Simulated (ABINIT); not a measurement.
# A GW chain in ABINIT: TlCl (Pm-3m), part 3 of 3

How does a plane-wave GW calculation on TlCl (Pm-3m) run from the first input to the gap?

ABINIT 10.8.3; PBE and many-body steps on it, plane waves. Known limits of the many-body steps: not at the basis limit; no spin-orbit coupling; coarse k mesh.

So far. Step 4 (Empty states on the mesh, 4×4×4 mesh, 60 bands): On this mesh the gap is 2.082 eV. Step 5 (Screening, 4×4×4 mesh, 56 bands, screening to 108.8 eV): Local fields lower ε∞ by 14 %. On a Γ-centred mesh this coarse the value itself is usually too large, while a short band sum pulls it down.

The database entry behind the starting cell differs from later determinations by our own check (0.1 to 0.3 % short, probably kX units), so it need not match the best structure at ambient conditions.

### Step 6. Self-energy, 4×4×4 mesh, 56 bands, screening to 108.8 eV

The self-energy is evaluated for the states that the input lists, and the levels follow from it, in one-shot runs by the linearised quasiparticle equation.

This step: G0W0 on PBE, plane waves, norm-conserving pseudopotentials.

File run.abi:

```
acell 3*1.0 Angstrom
rprim 
  3.834000000000 0.000000000000 0.000000000000
  0.000000000000 3.834000000000 0.000000000000
  0.000000000000 0.000000000000 3.834000000000
ntypat 2
znucl 81 17
natom 2
typat 1 2
xred 
  0.000000000000 0.000000000000 0.000000000000
  0.500000000000 0.500000000000 0.500000000000
pp_dirpath "pseudos"
pseudos "Tl.upf, Cl.upf"
ecut 34
ngkpt 4 4 4
nshiftk 1
shiftk 0 0 0
kptopt 1
chksymbreak 0
istwfk *1
occopt 1
irdwfk 1
optdriver 4
nband 56
gwcalctyp 0
ecutsigx 34
symsigma 1
nkptgw 2
kptgw 
  0.5000000000 0.0000000000 0.0000000000
  0.0000000000 0.0000000000 0.0000000000
bdgw 
  12 17
  12 16
ecuteps 4
irdscr 1
ppmodel 1
indata_prefix "in"
outdata_prefix "out"
tmpdata_prefix "tmp"
```

The run is started by

```bash
$ OMP_NUM_THREADS=1 mpirun -n 4 abinit run.abi > log
```

Numbers of over 12 decimals in the logs are rounded to 6 here.

The log of the run:

```text
.Version 10.8.3 of ABINIT. v10.8.2 released Aug 2026.

 Symmetries : space group Pm -3 m (#221); Bravais cP (primitive cubic)
[... echo of the input left out ...]
== DATASET  1 ==================================================================
-   mpi_nproc: 4, omp_nthreads: 1 (-1 if OMP is not activated)

--- !DatasetInfo
iteration_state: {dtset: 1, }
dimensions: {natom: 2, nkpt: 10, mband: 56, nsppol: 1, nspinor: 1, nspden: 1, mpw: 3695, }
cutoff_energies: {ecut:  34.0, pawecutdg:  -1.0, }
electrons: {nelect:   2.80000000E+01, charge:   0.00000000E+00, occopt:   1.00000000E+00, tsmear:   1.00000000E-02, }

 SIGMA: Calculation of the GW corrections

 Based on a program developped by R.W. Godby, V. Olevano, G. Onida, and L. Reining.
 Incorporated in ABINIT by V. Olevano, G.-M. Rignanese, and M. Torrent.
.Using double precision arithmetic ; gwpc =  8

[... cell and pseudopotentials left out ...]
--------------------------------------------------------------------------------

 ==== K-mesh for the wavefunctions ====
 Number of points in the irreducible wedge :    10
[... list of points left out ...]
 Together with 48 symmetry operations and time-reversal symmetry
 yields    64 points in the full Brillouin Zone.

 ==== Q-mesh for screening function ====
 Number of points in the irreducible wedge :    10
[... list of points left out ...]
 Together with 48 symmetry operations and time-reversal symmetry
 yields    64 points in the full Brillouin Zone.

 vcoul_init : cutoff-mode = AUXILIARY_FUNCTION
 q-points for optical limit:   1
     1)      0.000010    0.000020    0.000030
 setmesh: FFT mesh size selected  =    40x   40x   40
          total number of points  =        64000

 Number of electrons calculated from density =   28.0000; Expected =   28.0000
 average of density, n =  0.073622
 r_s =    1.4801
 omega_plasma =   26.1733 [eV]

 === KS Band Gaps ===
  >>>> For spin  1
   Minimum direct gap =   2.0816 [eV], located at k-point      :   0.5000  0.0000  0.0000
   Fundamental gap    =   2.0816 [eV], Top of valence bands at :   0.5000  0.0000  0.0000
                                       Bottom of conduction at :   0.5000  0.0000  0.0000
 SIGMA fundamental parameters:
 PLASMON POLE MODEL  1
 number of plane-waves for SigmaX                 3695
 number of plane-waves for SigmaC and W            147
 number of plane-waves for wavefunctions          3695
 number of bands                                    56
 number of independent spin polarizations            1
 number of spinorial components                      1
 number of k-points in IBZ                          10
 number of q-points in IBZ                          10
 number of symmetry operations                      48
 number of k-points in BZ                           64
 number of q-points in BZ                           64
 number of frequencies for dSigma/dE                 9
 frequency step for dSigma/dE [eV]                0.25
 number of omega for Sigma on real axis              0
 max omega for Sigma on real axis  [eV]           0.00
 zcut for avoiding poles [eV]                     0.10

 EPSILON^-1 parameters (SCR file):
 dimension of the eps^-1 matrix on file            147
 dimension of the eps^-1 matrix used               147
 number of plane-waves for wavefunctions          3695
 number of bands                                    56
 number of q-points in IBZ                          10
 number of frequencies                               2
 number of real frequencies                          1
 number of imag frequencies                          1

 matrix elements of self-energy operator (all in [eV])

 Perturbative Calculation

--- !SelfEnergy_ee
iteration_state: {dtset: 1, }
kpoint     : [   0.500,    0.000,    0.000, ]
spin       : 1
KS_gap     :    2.082
QP_gap     :    3.162
Delta_QP_KS:    1.081
data: !SigmaeeData |
     Band     E0 <VxcDFT>   SigX SigC(E0)      Z dSigC/dE  Sig(E)    E-E0       E
       12   3.031 -14.475 -18.756   3.323   0.779  -0.284 -15.221  -0.746   2.286
       13   3.031 -14.475 -18.756   3.323   0.779  -0.284 -15.221  -0.746   2.286
       14   4.127 -14.751 -17.532   2.071   0.798  -0.253 -15.317  -0.566   3.561
       15   6.209  -9.276  -5.793  -2.867   0.835  -0.198  -8.762   0.514   6.723
       16  10.684 -10.266  -5.606  -3.447   0.828  -0.207  -9.262   1.004  11.688
       17  10.684 -10.266  -5.606  -3.447   0.828  -0.207  -9.262   1.004  11.688

--- !SelfEnergy_ee
iteration_state: {dtset: 1, }
kpoint     : [   0.000,    0.000,    0.000, ]
spin       : 1
KS_gap     :    9.325
QP_gap     :   10.699
Delta_QP_KS:    1.373
data: !SigmaeeData |
     Band     E0 <VxcDFT>   SigX SigC(E0)      Z dSigC/dE  Sig(E)    E-E0       E
       12   2.600 -13.758 -18.142   3.348   0.778  -0.285 -14.564  -0.807   1.794
       13   2.600 -13.758 -18.142   3.348   0.778  -0.285 -14.564  -0.807   1.794
       14   2.600 -13.758 -18.142   3.348   0.778  -0.285 -14.564  -0.807   1.794
       15  11.926  -8.940  -4.482  -3.772   0.827  -0.210  -8.373   0.567  12.493
       16  11.926  -8.940  -4.482  -3.772   0.827  -0.210  -8.373   0.567  12.493

== END DATASET(S) ==============================================================
================================================================================

 -outvars: echo values of variables after computation  --------
           etotal      0.0000000000E+00
            nband          56
             nkpt          10
          spgroup         221
 [... the other variables as echoed above ...]

 Calculation completed.
```

Wall time 5.9 s (4 MPI ranks of Arm Neoverse V1, shared host); peak memory 0.68 GiB.

Numbers from this step:

```
G0W0 gap on the points computed              : 3.162 eV
starting gap on the mesh                     : 2.082 eV
k of the valence top                         : 0.5, 0, 0
k of the conduction bottom                   : 0.5, 0, 0
Z at the valence top                         : 0.798
Z at the conduction bottom                   : 0.835
least direct G0W0 gap on the computed points : 3.162 eV
```

The gap on the mesh goes from 2.08 eV to 3.16 eV, a correction of +1.08 eV.

Limits: finite bands, cutoff and mesh; no spin-orbit coupling; coarse k mesh. v1 is the top filled band, c1 the lowest empty one. The levels before and after the correction (eV, zero at the valence-band top of each column):

```csv
,conduction bottom,valence top
Kohn-Sham,2.08,0.00
G0W0,3.16,0.00
```

```csv
,level,energy (eV)
Kohn-Sham,(0.5 0 0) v3-v2,-1.096
Kohn-Sham,(0.5 0 0) v1,0.000
Kohn-Sham,(0.5 0 0) c1,2.082
Kohn-Sham,(0.5 0 0) c2-c3,6.557
G0W0,(0.5 0 0) v3-v2,-1.275
G0W0,(0.5 0 0) v1,0.000
G0W0,(0.5 0 0) c1,3.162
G0W0,(0.5 0 0) c2-c3,8.127
```

### Step 7. Where the time went

Times are wall times on 4 MPI ranks of Arm Neoverse V1, shared host, good to a factor of about two.

```csv
step,time,share,memory (GiB)
ground state,15 s,20 %,0.3
bands along the symmetry lines,17 s,24 %,0.3
empty states on the mesh,19 s,27 %,0.28
screening,15 s,21 %,0.65
self-energy,5.9 s,8 %,0.68
```

### Step 8. Outcome

| Item | Value |
| --- | --- |
| PBE gap | 2.08 eV, direct |
| G0W0 gap on the mesh | 3.16 eV |
| GW settings | 4×4×4 mesh, 56 bands, screening to 108.8 eV, Godby-Needs plasmon pole |
| known limits | not at the basis limit; no spin-orbit coupling; coarse k mesh |

G0W0 moves the gap on the mesh from 2.08 eV to 3.16 eV (+1.08 eV), with Z of 0.80 and 0.83 at the edges. Local fields lower the RPA ε∞ on this mesh from 6.43 to 5.51; a Γ-centred mesh this coarse tends to raise both, most where the direct gap is narrow, while a short band sum lowers them. Only 2 of the mesh's irreducible points were corrected, so a valley elsewhere could overtake. Bands and cutoff are finite, so the gap is not at the basis limit. The miss can reach some tenths of an eV and take either sign; the mesh is an error of its own. In the G0W0 run levels were corrected at 2 k points alone, so a gap called «on the mesh» is the least over those, and an edge elsewhere would be missed. The 4×4×4 mesh is coarse for this cell, which bears on the long-range parts of exchange and screening. Where an edge is built on 6p states of lead, bismuth or thallium, scalar-relativistic gaps usually stand too wide, by a few tenths to over one eV. The many-body steps are scalar-relativistic: spin-orbit coupling is not in them.

[Paths, hosts, dates, memory and timing lines, banners, echoed tables and standing remarks are left out of the program output.]

[Logs are printed without paths, hosts, clocks, repeated set-up lines and the standing remarks that a program may print on its own settings, such as how far it seeks lower states.]

[Runs of the session that timed out or met a known fault of the program may be left out.]

[Hosts, paths, dates, database ids (printed as entryN), source tags and the programs' standing remarks are cut or masked in the printed files.]

[G0W0 gaps are taken among the corrected bands and points alone; a level outside them can change the order at an edge.]

[Where the unnamed code stands beside ABINIT at settings called matched, ABINIT's density can come from a denser mesh and the files from another edition; pairs whose starting gaps differed by over 0.03 eV were left out, so agreement reads better than it is.]
